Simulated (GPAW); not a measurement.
# Optical response of BaF2 (Frankdicksonite), part 2 of 2

Wanted: where BaF2 (Frankdicksonite) starts to absorb, how strongly, and its refractive index.

GPAW 26.7.0; DFT, PBE, plane-wave PAW (GPAW data sets), scalar-relativistic, RPA, optical limit.

So far. Step 2 (Ground state): There is a gap, 6.80 eV on this mesh (points off the mesh can give less), so no carriers' term is needed.

## (4) Dielectric function, RPA

Transitions between filled and empty bands, summed over the zone, give the optical response, so mesh, band count and broadening shape it.

The induced potential is part of this response.

This step: DFT, PBE, plane-wave PAW (GPAW data sets), scalar-relativistic, RPA, optical limit (GPAW 26.7.0).

Contents of df.py:

```python
from gpaw.response.df import DielectricFunction

df = DielectricFunction('full.gpw', frequencies={'type': 'nonlinear', 'domega0': 0.03, 'omega2': 8},
                        ecut=50,
                        eta=0.15,
                        nbands=41,
                        txt='df.txt')
for direction in ['x']:
    df.get_dielectric_function(xc='RPA', direction=direction, filename=f'df_{direction}.csv')
```

Launch:

```sh
OMP_NUM_THREADS=1 python df.py
```

Log:

```text
Using integrator: PointIntegrator
NonLinearFrequencyDescriptor(from 0.000 to 59.990 eV, 488 points)
Nonperiodic BCs:  [False False False]
Using integrator: PointIntegrator
NonLinearFrequencyDescriptor(from 0.000 to 59.990 eV, 488 points)
Nonperiodic BCs:  [False False False]

Calculating chi0 body with:
    Ground state adapter containing:
    Number of spins: 1
    Number of kpoints: 512
    Number of irreducible kpoints: 29
    Number of completely occupied states: 12
    Number of partially occupied states: 12

    Linear response parametrization:
    q_c: [0.0, 0.0, 0.0]
    Number of frequency points: 488
    Planewave cutoff: 50.0
    Number of bands: 41
    Number of planewaves: 59
    Broadening (eta): 0.15

Integrating chi0 body.

Symmetries of q_c:
    Direct symmetries (Uq -> q): 48
    Indirect symmetries (TUq -> q): 0
In total 48 allowed symmetries.

29 groups of equivalent kpoints. 94.3359375% reduction.

Integral kind: spectral function

Calculating chi0 optical extensions with:
    Ground state adapter containing:
    Number of spins: 1
    Number of kpoints: 512
    Number of irreducible kpoints: 29
    Number of completely occupied states: 12
    Number of partially occupied states: 12

    Linear response parametrization:
    Number of frequency points: 488
    Planewave cutoff: 50.0
    Number of bands: 41
    Number of planewaves: 59
    Broadening (eta): 0.15
Integrating chi0 head and wings.

Symmetries of q_c:
    Direct symmetries (Uq -> q): 48
    Indirect symmetries (TUq -> q): 0
In total 48 allowed symmetries.

29 groups of equivalent kpoints. 94.3359375% reduction.

Integral kind: spectral function wings
```

Wall time 7.6 s (1 thread of Arm Neoverse V2, shared host); peak memory 0.3 GiB.

Numbers from this step:

- electronic dielectric constant ε∞, mean over x, y and z (by symmetry where fewer were run): 2.242
- main peak of Im epsilon, first axis: 9.799 eV

The Im ε, E ∥ x has structure finer than the step of the table below, so its rows give means over 0.5 eV, whole bins alone (the curve runs from 0 to 14.0 eV). Peaks (eV: height): 9.82: 3.79, 11.94: 2.38.

Values under the direct gap are tails of Lorentzian lines. Table of Im ε, E ∥ x by photon energy; means over each step:

photon energy (eV), Im ε, E ∥ x and a bar:
```
      0.5       0.00 
      1.0       0.00 
      1.5       0.00 
      2.0       0.01 
      2.5       0.01 
      3.0       0.01 
      3.5       0.01 
      4.0       0.01 
      4.5       0.02 
      5.0       0.02 
      5.5       0.03 
      6.0       0.04 
      6.5       0.08 #
      7.0       0.23 ##
      7.5       0.46 ####
      8.0       0.82 #######
      8.5       1.03 #########
      9.0       1.61 ##############
      9.5       3.05 ###########################
     10.0       3.35 ##############################
     10.5       2.93 ##########################
     11.0       2.01 ##################
     11.5       1.73 ###############
     12.0       2.16 ###################
     12.5       1.30 ############
     13.0       0.65 ######
     13.5       0.41 ####
```

Re ε, E ∥ x against photon energy:

```
photon energy (eV)  Re ε, E ∥ x
               0.0         2.24
               0.5         2.24
               1.0         2.25
               1.5         2.26
               2.0         2.28
               2.5         2.30
               3.0         2.32
               3.5         2.36
               4.0         2.40
               4.5         2.45
               5.0         2.52
               5.5         2.61
               6.0         2.73
               6.5         2.90
               7.0         3.18
               7.5         3.31
               8.0         3.39
               8.5         3.52
               9.0         3.79
               9.5         3.62
              10.0         1.84
              10.5         1.36
              11.0        0.691
              11.5         1.30
              12.0        0.559
              12.5        0.244
              13.0        0.488
              13.5        0.967
```

Refractive index n and extinction k against photon energy:

```
photon energy (eV)      n        k
               0.0   1.50        0
               0.5   1.50   4.2e-4
               1.0   1.50   8.5e-4
               1.5   1.50  0.00130
               2.0   1.51  0.00179
               2.5   1.52  0.00234
               3.0   1.52  0.00296
               3.5   1.54  0.00370
               4.0   1.55  0.00459
               4.5   1.57  0.00572
               5.0   1.59  0.00724
               5.5   1.62  0.00941
               6.0   1.65   0.0129
               6.5   1.70   0.0208
               7.0   1.78   0.0539
               7.5   1.82    0.109
               8.0   1.86    0.227
               8.5   1.90    0.273
               9.0   1.99    0.406
               9.5   2.05    0.755
              10.0   1.67    0.971
              10.5   1.53    0.987
              11.0   1.18    0.834
              11.5   1.30    0.621
              12.0   1.21    0.951
              12.5  0.886    0.736
              13.0  0.788    0.364
              13.5   1.00    0.189
```

The loss function −Im 1/ε at q → 0, E ∥ x has structure finer than the step of the table below, so its rows give means over 0.5 eV, whole bins alone (the curve runs from 0 to 14.0 eV). Peaks (eV: height): 11.18: 0.476, 12.92: 1.15.

Values under the direct gap are tails of Lorentzian lines. Table of loss function −Im 1/ε at q → 0, E ∥ x by energy loss; means over each step:

energy loss (eV), loss function −Im 1/ε at q → 0, E ∥ x and a bar:
```
      0.5       0.00 
      1.0       0.00 
      1.5       0.00 
      2.0       0.00 
      2.5       0.00 
      3.0       0.00 
      3.5       0.00 
      4.0       0.00 
      4.5       0.00 
      5.0       0.00 
      5.5       0.00 
      6.0       0.01 
      6.5       0.01 
      7.0       0.02 #
      7.5       0.04 #
      8.0       0.07 ##
      8.5       0.07 ##
      9.0       0.09 ###
      9.5       0.13 ####
     10.0       0.22 #######
     10.5       0.29 #########
     11.0       0.44 ##############
     11.5       0.38 #############
     12.0       0.43 ##############
     12.5       0.76 #########################
     13.0       0.92 ##############################
     13.5       0.39 #############
```

The Im ε, E ∥ x has structure finer than the step of the table below, so its rows give means over 0.5 eV, whole bins alone (the curve runs from 0 to 14.0 eV). Peaks (eV: height): without local fields 9.82: 4.19, 11.87: 2.59; with local fields 9.82: 3.79, 11.94: 2.38.

Values under the direct gap are tails of Lorentzian lines. Im ε, E ∥ x against photon energy; means over each step:

```
photon energy (eV)  without local fields  with local fields
               0.5               0.00147            0.00126
               1.0               0.00298            0.00255
               1.5               0.00458            0.00392
               2.0               0.00632            0.00542
               2.5               0.00827            0.00710
               3.0                0.0105            0.00904
               3.5                0.0132             0.0114
               4.0                0.0165             0.0143
               4.5                0.0207             0.0180
               5.0                0.0265             0.0231
               5.5                0.0349             0.0306
               6.0                0.0489             0.0433
               6.5                0.0840             0.0754
               7.0                 0.249              0.228
               7.5                 0.503              0.460
               8.0                 0.899              0.817
               8.5                  1.16               1.03
               9.0                  1.81               1.61
               9.5                  3.30               3.05
              10.0                  3.71               3.35
              10.5                  3.27               2.93
              11.0                  2.21               2.01
              11.5                  1.94               1.73
              12.0                  2.28               2.16
              12.5                  1.32               1.30
              13.0                 0.685              0.654
              13.5                 0.450              0.413
```

From ε follow the optical constants at some laser and lamp lines:

```
wavelength (nm)     n      k  R (%)     1/α
           1550  1.50  0.001    4.0  183 µm
           1064  1.50  0.001    4.0   85 µm
            800  1.50  0.001    4.1   47 µm
            532  1.51  0.002    4.2   20 µm
            450  1.52  0.003    4.3   14 µm
            308  1.55  0.005    4.7  5.3 µm
            248  1.59  0.007    5.2  2.7 µm
```

Below the direct gap, k and the depth come from the tails of the Lorentzian lines, not from transitions.

## (5) What came out

```
electronic dielectric constant ε∞, mean over x, y and z (by symmetry where fewer were run) (RPA) : 2.24
main peak of Im epsilon, first axis                                                              : 9.80 eV
```

In words: At this level (PBE, RPA) BaF2 has ε∞ = 2.24 and n = 1.50 at 1550 nm, and Im ε peaks at 9.8 eV. On the mesh the gap is 6.78 eV and the least direct gap 6.86 eV, so on this mesh the band edges lie at different points. Local fields change the static value along x from 2.46 to 2.24 (-9 %). Distinct maxima of Im ε, read by a parabola through the highest points, lie at 9.80 eV (3.8) and 11.91 eV (2.4). Excitons and phonon-assisted transitions are missing; PBE gaps are as a rule too small, which pulls the onset down and ε∞ up. Spin-orbit coupling is left out although heavy atoms are present. The sum runs over mesh points, so small or evenly spaced maxima can still be ripples of the mesh. In this version of GPAW the matrix elements of the optical limit are incomplete, which can lower ε − 1 by up to a tenth where first-row anions or d states rule, and shift it by more in d metals.

[Machine, clock and banner lines and Python warnings are left out of the logs.]

[Logs are printed without paths, hosts, clocks, repeated set-up lines and the standing remarks that a program may print on its own settings, such as how far it seeks lower states.]

[Hosts, paths, dates, database ids (printed as entryN), source tags and the programs' standing remarks are cut or masked in the printed files.]
